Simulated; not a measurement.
# S_Si in Si (Fd-3m): charge-transition levels and formation energies

Wanted: the transition levels of a substitutional impurity in Si (Fd-3m), from a cell of 432 host atoms with 1 Si taken out and 1 S put in.

Main program and level: unnamed code; place-levels on PBEsol runs: charge-transition levels and formation energies with image-charge correction and potential alignment at the atomic sites; PAW set soft_1.

**Measured values to reproduce.**

“Enhanced near-infrared absorber: two-step fabricated structured black silicon and its device application” (2018, pmc:6179974) reports for Si, diamond cubic, by absorptance spectroscopy with Tauc analysis (unstructured n-type silicon wafer, reference for black silicon, 300 K): band gap (indirect optical gap from Tauc plot of Kubelka-Munk function) 1.12 eV [Extrapolated Tauc tangent of Kubelka-Munk function at room temperature; phonon-assisted …].

Report form: the programs' logs are mostly left out.

**1. Starting point**

The cell holds 432 atoms: 431 Si and 1 S. Cell: a = 23.052 Å, b = 23.052 Å, c = 23.052 Å, α = 60.0°, β = 60.0°, γ = 60.0°. It derives from Si (space group Fd-3m). Nearest the centre at fractional (0.458, 0.458, 0.625): S175 at 0.00 Å, Si176 at 2.35 Å, Si178 at 2.35 Å, Si188 at 2.35 Å, Si248 at 2.35 Å, Si103 at 3.84 Å, Si163 at 3.84 Å, Si173 at 3.84 Å.

Screening for the image-charge correction: ε∞ = 13.28, ε0 = 13.28, computed on the host (DFPT, PBEsol).

The cell's shortest repeat is 23.1 Å.

**2. What was run first**

A transition level is the Fermi level at which two charge states cost the same, so each charge needs its own total energy, at its own relaxed structure.

Each atom starts 0.04 Å or so off its site in a random direction: a symmetric start keeps its symmetry, and would miss off-centre moves and Jahn–Teller distortions. Forces are taken at the zone centre alone. The cell holds 1 electron fewer than the neutral one, with a uniform background that keeps it neutral on the whole. The electron count is odd, so at least one spin is unpaired; this run locks the moment at 1 μB.

One state's input; the others differ in charge, spin, start and seed, and in occupations where the table says so.

File qp1_M1.relax/input.yaml:

```yaml
crystal:
  lattice:
    - [0.0, 2.7167381, 2.7167381]
    - [2.7167381, 0.0, 2.7167381]
    - [2.7167381, 2.7167381, 0.0]
  atoms:
    - { symbol: Si, position: [0.75, 0.75, 0.75] }
    - { symbol: Si, position: [0.5, 0.5, 0.5] }
  supercell: [6, 6, 6]
  defects: [{ substitution: { at: 174, symbol: S } }]
total_charge: 1
basis:
  ecutwfc: 420
  xc_grid: 2
hamiltonian:
  xc: pbesol
  pseudopotentials: { kind: paw, paw: { folder: soft_1 }, xc_functional: pbe }
kpoints:
  mp_grid: { grid: [1, 1, 1] }
magnetization:
  spin_polarized: true
  initial_magnetization: 1
  spin_locking: { lock_magnetization: hard }
scf:
  occupations: { method: fixed }
  max_iter: 60
output:
  forces: true
  charged_corrections:
    epsilon: 13.28
    static_epsilon: 13.28
    defect_position: [0.458333, 0.458333, 0.625]
relax:
  f_tol: 0.02
  max_steps: 60
  random_displacement: { amplitude: 0.04, seed: 1560 }
checkpoint:
  write: "../qp1_M1.relax.run"
  compress: false
  write_wavefunctions: true
  write_every: 100000
```

Run with:

```sh
dft run input.yaml --threads 32 --pin off --max-ram 84787MiB --backend cuda --events-out ev --progress --plain --runs-dir out --max-vram 78GiB
```

The energy is taken again at one point at (¼, ¼, ¼), on the same structure.

The run of this state that the levels use, under PBEsol:

File qp1_M1.quarter/input.yaml:

```yaml
crystal:
  checkpoint: "../qp1_M1.relax.run"
  host: checkpoint
total_charge: 1
basis:
  ecutwfc: 420
  xc_grid: 2
hamiltonian:
  xc: pbesol
  pseudopotentials: { kind: paw, paw: { folder: soft_1 }, xc_functional: pbe }
kpoints:
  mp_grid: { grid: [1, 1, 1], shift: [0.25, 0.25, 0.25] }
magnetization:
  spin_polarized: true
  initial_magnetization: 1
  spin_locking: { lock_magnetization: hard }
scf:
  occupations: { method: fixed }
  max_iter: 60
output:
  forces: true
  charged_corrections:
    epsilon: 13.28
    static_epsilon: 13.28
    defect_position: [0.458333, 0.458333, 0.625]
  eigenvalues: true
  eigenstates: { localisation: true }
  efg: {}
checkpoint:
  read: "../qp1_M1.relax.run"
  write: "../qp1_M1.quarter.run"
  compress: false
  write_wavefunctions: false
  write_every: 100000
```

Relaxations under PBEsol at the zone centre alone; times on 1 × NVIDIA GB200 with 32 threads of Arm Neoverse V2, shared host:

| charge | moment (μB) | occupations | outcome | steps | largest displacement against the far atoms (Å) | time |
| --- | --- | --- | --- | --- | --- | --- |
| +1 | 1 | fixed | converged | 4 | 0.09 | 27 s |
| +2 | 0 | fixed | converged | 5 | 0.07 | 21 s |

Single points under PBEsol at one point at (¼, ¼, ¼); times on 1 × NVIDIA GB200 with 32 threads of Arm Neoverse V2, shared host:

| charge | moment (μB) | occupations | outcome | time |
| --- | --- | --- | --- | --- |
| +1 | 1 | fixed | converged | 54 s |
| +2 | 0 | fixed | converged | 23 s |

Distances (Å) from S175 to the nearest atoms after relaxation with PBEsol:

| charge | moment (μB) | 1. | 2. | 3. | 4. | 5. | 6. |
| --- | --- | --- | --- | --- | --- | --- | --- |
| +1 | 1 | Si 2.44 | Si 2.44 | Si 2.44 | Si 2.44 | Si 3.84 | Si 3.84 |
| +2 | 0 | Si 2.42 | Si 2.42 | Si 2.42 | Si 2.42 | Si 3.85 | Si 3.85 |

**3. Levels against the band edges, PBEsol, the zone centre alone**

qp1_M1.gamma/input.yaml, as its differences from qp1_M1.quarter/input.yaml of step 2:

```diff
@@ -11,3 +11,3 @@
 kpoints:
-  mp_grid: { grid: [1, 1, 1], shift: [0.25, 0.25, 0.25] }
+  mp_grid: { grid: [1, 1, 1] }
 magnetization:
@@ -26,7 +26,5 @@
   eigenvalues: true
-  eigenstates: { localisation: true }
-  efg: {}
 checkpoint:
   read: "../qp1_M1.relax.run"
-  write: "../qp1_M1.quarter.run"
+  write: "../qp1_M1.gamma.run"
   compress: false
```

Run time: 8 s. Hardware: 1 × NVIDIA GB200 with 32 threads of Arm Neoverse V2, shared host; peak memory 6.6 GiB.

File levels.gamma.yaml:

```yaml
host:
  run: host.gamma.run
states: [qp1_M1.gamma.run, qp2.gamma.run]
geometry_from:
  qp1_M1.gamma.run: qp1_M1.relax.run
  qp2.gamma.run: qp2.relax.run
chemical_potentials:
  Si:
    energy: -621.49341
    dataset: <sha256 of the dataset>
  S:
    energy: -884.879195
    dataset: "<sha256 of the dataset>"
```

Run with:

```sh
dft place-levels levels.gamma.yaml -- --threads 32 --pin off --max-ram 84787MiB --backend cuda --max-vram 78GiB
```

It took 0.98 s on 32 threads.

Under PBEsol the gap is 0.46 eV, (+2/+1) 0.00 (with band filling) eV.

**4. Levels against the band edges, PBEsol, one point at (¼, ¼, ¼)**

A charged cell interacts with its images and the background, and its potential has another zero than the host's. place-levels removes the first by a point-charge model, screened by the static dielectric constant since the ions have relaxed around the charge, and the second by comparing potentials at atoms far from the defect.

The host is a run of the defect-free crystal in the same cutoffs, grids and k-points, so that basis and sampling errors cancel in part in the differences. The host is run in a cell of 54 atoms on a matching mesh. Its band edges are searched through the zone by a band path, so the gap is smaller than, or equal to, that on the mesh. Chemical potentials are energies per atom of Si (diamond) and S (S12 rings, Pnnm, not the stable S8 form), run with the same functional and cutoff.

File levels.quarter.yaml:

```yaml
host:
  run: host.quarter.run
states: [qp1_M1.quarter.run, qp2.quarter.run]
geometry_from:
  qp1_M1.quarter.run: qp1_M1.relax.run
  qp2.quarter.run: qp2.relax.run
chemical_potentials:
  Si:
    energy: -621.49341
    dataset: <sha256 of the dataset>
  S:
    energy: -884.879195
    dataset: "<sha256 of the dataset>"
```

Run with:

```sh
dft place-levels levels.quarter.yaml -- --threads 32 --pin off --max-ram 84787MiB --backend cuda --max-vram 78GiB
```

Wall time 1 s (32 threads).

Under PBEsol the gap is 0.46 eV, (+2/+1) 0.00 (with band filling) eV; the stage before (PBEsol, at other k-points) gave a gap of 0.46 eV and levels within 0.00 eV of these.

Levels between the charges placed, in eV above the valence top:

|  | gap (eV) | (+2/+1) |
| --- | --- | --- |
| PBEsol | 0.46 | 0.00 |

Corrections by state:

| charge | moment (μB) | image terms and alignment (eV) | band filling (eV) | ε used | over the lowest of its charge, as the program ranks them, band filling apart (eV) |
| --- | --- | --- | --- | --- | --- |
| +2 | 0.0 | 0.306 | -0.021 | 13.28 | 0.000 |
| +1 | 1.0 | 0.081 | - | 13.28 | 0.000 |

From the program's caveats on the states, each cut to its opening words:

- charge +2, +1 (1 μB): how wide its charge is, is not read beside other atoms or cores, and a band state would take no correction
- charge +2: a band-filling correction moves a carrier to the host's band edge, which changes its energy by -0.021 eV

Chemical potentials of the elements' reference phases, run alike. Formation energy by charge state (elemental references; gap 0.46 eV):

| charge | at valence top (eV) | at conduction bottom (eV) | correction included (eV) |
| --- | --- | --- | --- |
| +2 | 0.66 | 1.59 | 0.28 |
| +1 | 0.66 | 1.13 | 0.08 |

(Fermi level (eV), lowest formation energy (eV)): (0.00, 0.66), (0.04, 0.71), (0.08, 0.75), (0.13, 0.79), (0.17, 0.83), (0.21, 0.87), (0.25, 0.92), (0.29, 0.96), (0.34, 1.00), (0.38, 1.04), (0.42, 1.08), (0.46, 1.13)

**5. Cost and result**

Levels between neighbouring charges, in eV above each run's own valence top:

|  | gap (eV) | (+2/+1) | GPU time a state at this stage (restarts are quicker than cold starts) |
| --- | --- | --- | --- |
| PBEsol, zone centre alone | 0.46 | 0.00 | 6.6 s |
| PBEsol, (¼, ¼, ¼) | 0.46 | 0.00 | 39 s |

**6. Outcome**

| Item | Value |
| --- | --- |
| gap of the host | 0.46 eV (PBEsol) |
| level (plus 2/plus 1) | 0.00 eV above the valence top (-0.02 eV above the valence top without the band-filling term) |
| lowest of the charges placed, just above the valence top (0.02 eV) | +1 |
| lowest of the charges placed, just below the conduction bottom (0.02 eV) | +1 |
| lowest formation energy at mid-gap of the charges run, elemental references | 0.90 eV |

**Reading.** Of the charges placed (+1 and +2), +1 is the lowest from 0.02 eV above the valence top to 0.02 eV below the conduction bottom, a gap of 0.46 eV. Charges below +1 were not placed, so these runs say nothing of levels that involve them. States placed: +2 at 0 μB; +1 at 1 μB. Other spin states or structures, where not listed, weren't placed. The program finds carriers beyond a band edge of the host and adds a band-filling term at charge +2 (-0.02 eV); steps to such a charge show no bound level, and a defect level inside a band would be read the same way. S is taken at its element; compounds, which aren't counted here, bound the chemical potentials and would shift these formation energies. Charge +2 ran without spin polarisation alone, with filled and empty levels under 1 eV apart; a triplet, if lower, would move its levels. Limits: one k-point off the zone centre stands for the whole zone; PBEsol makes the gap too small and tends to spread out bound carriers.

Comparison with the measured values:

| quantity | measured | PBEsol |
| --- | --- | --- |
| band gap (least gap of the host) (eV) | 1.12 | 0.46 (-0.66 eV) |

Measured values from pmc:6179974 (2018).

**Verdict.** The band gap is off by -0.66 eV: a clear miss. Local and semilocal functionals usually give gaps below the measured ones. An optical gap can lie under the band gap by the exciton's binding. Zero-point and thermal motion shift the measured gap.

[Logs are printed without paths, hosts, clocks, repeated set-up lines and the standing remarks that a program may print on its own settings, such as how far it seeks lower states.]

[Hosts, paths, dates, database ids (printed as entryN), source tags and the programs' standing remarks are cut or masked in the printed files.]

[Where a table of states has a column of steps, it counts the stored structures, which are thinned; the runs took as many ionic steps or more.]

[A defect's name tells the site on which it was built; relaxed atoms can leave that site.]

[For some hosts the program warned that the k-mesh of the response run may be too coarse for force constants and the static dielectric constant; such warnings are not shown here.]
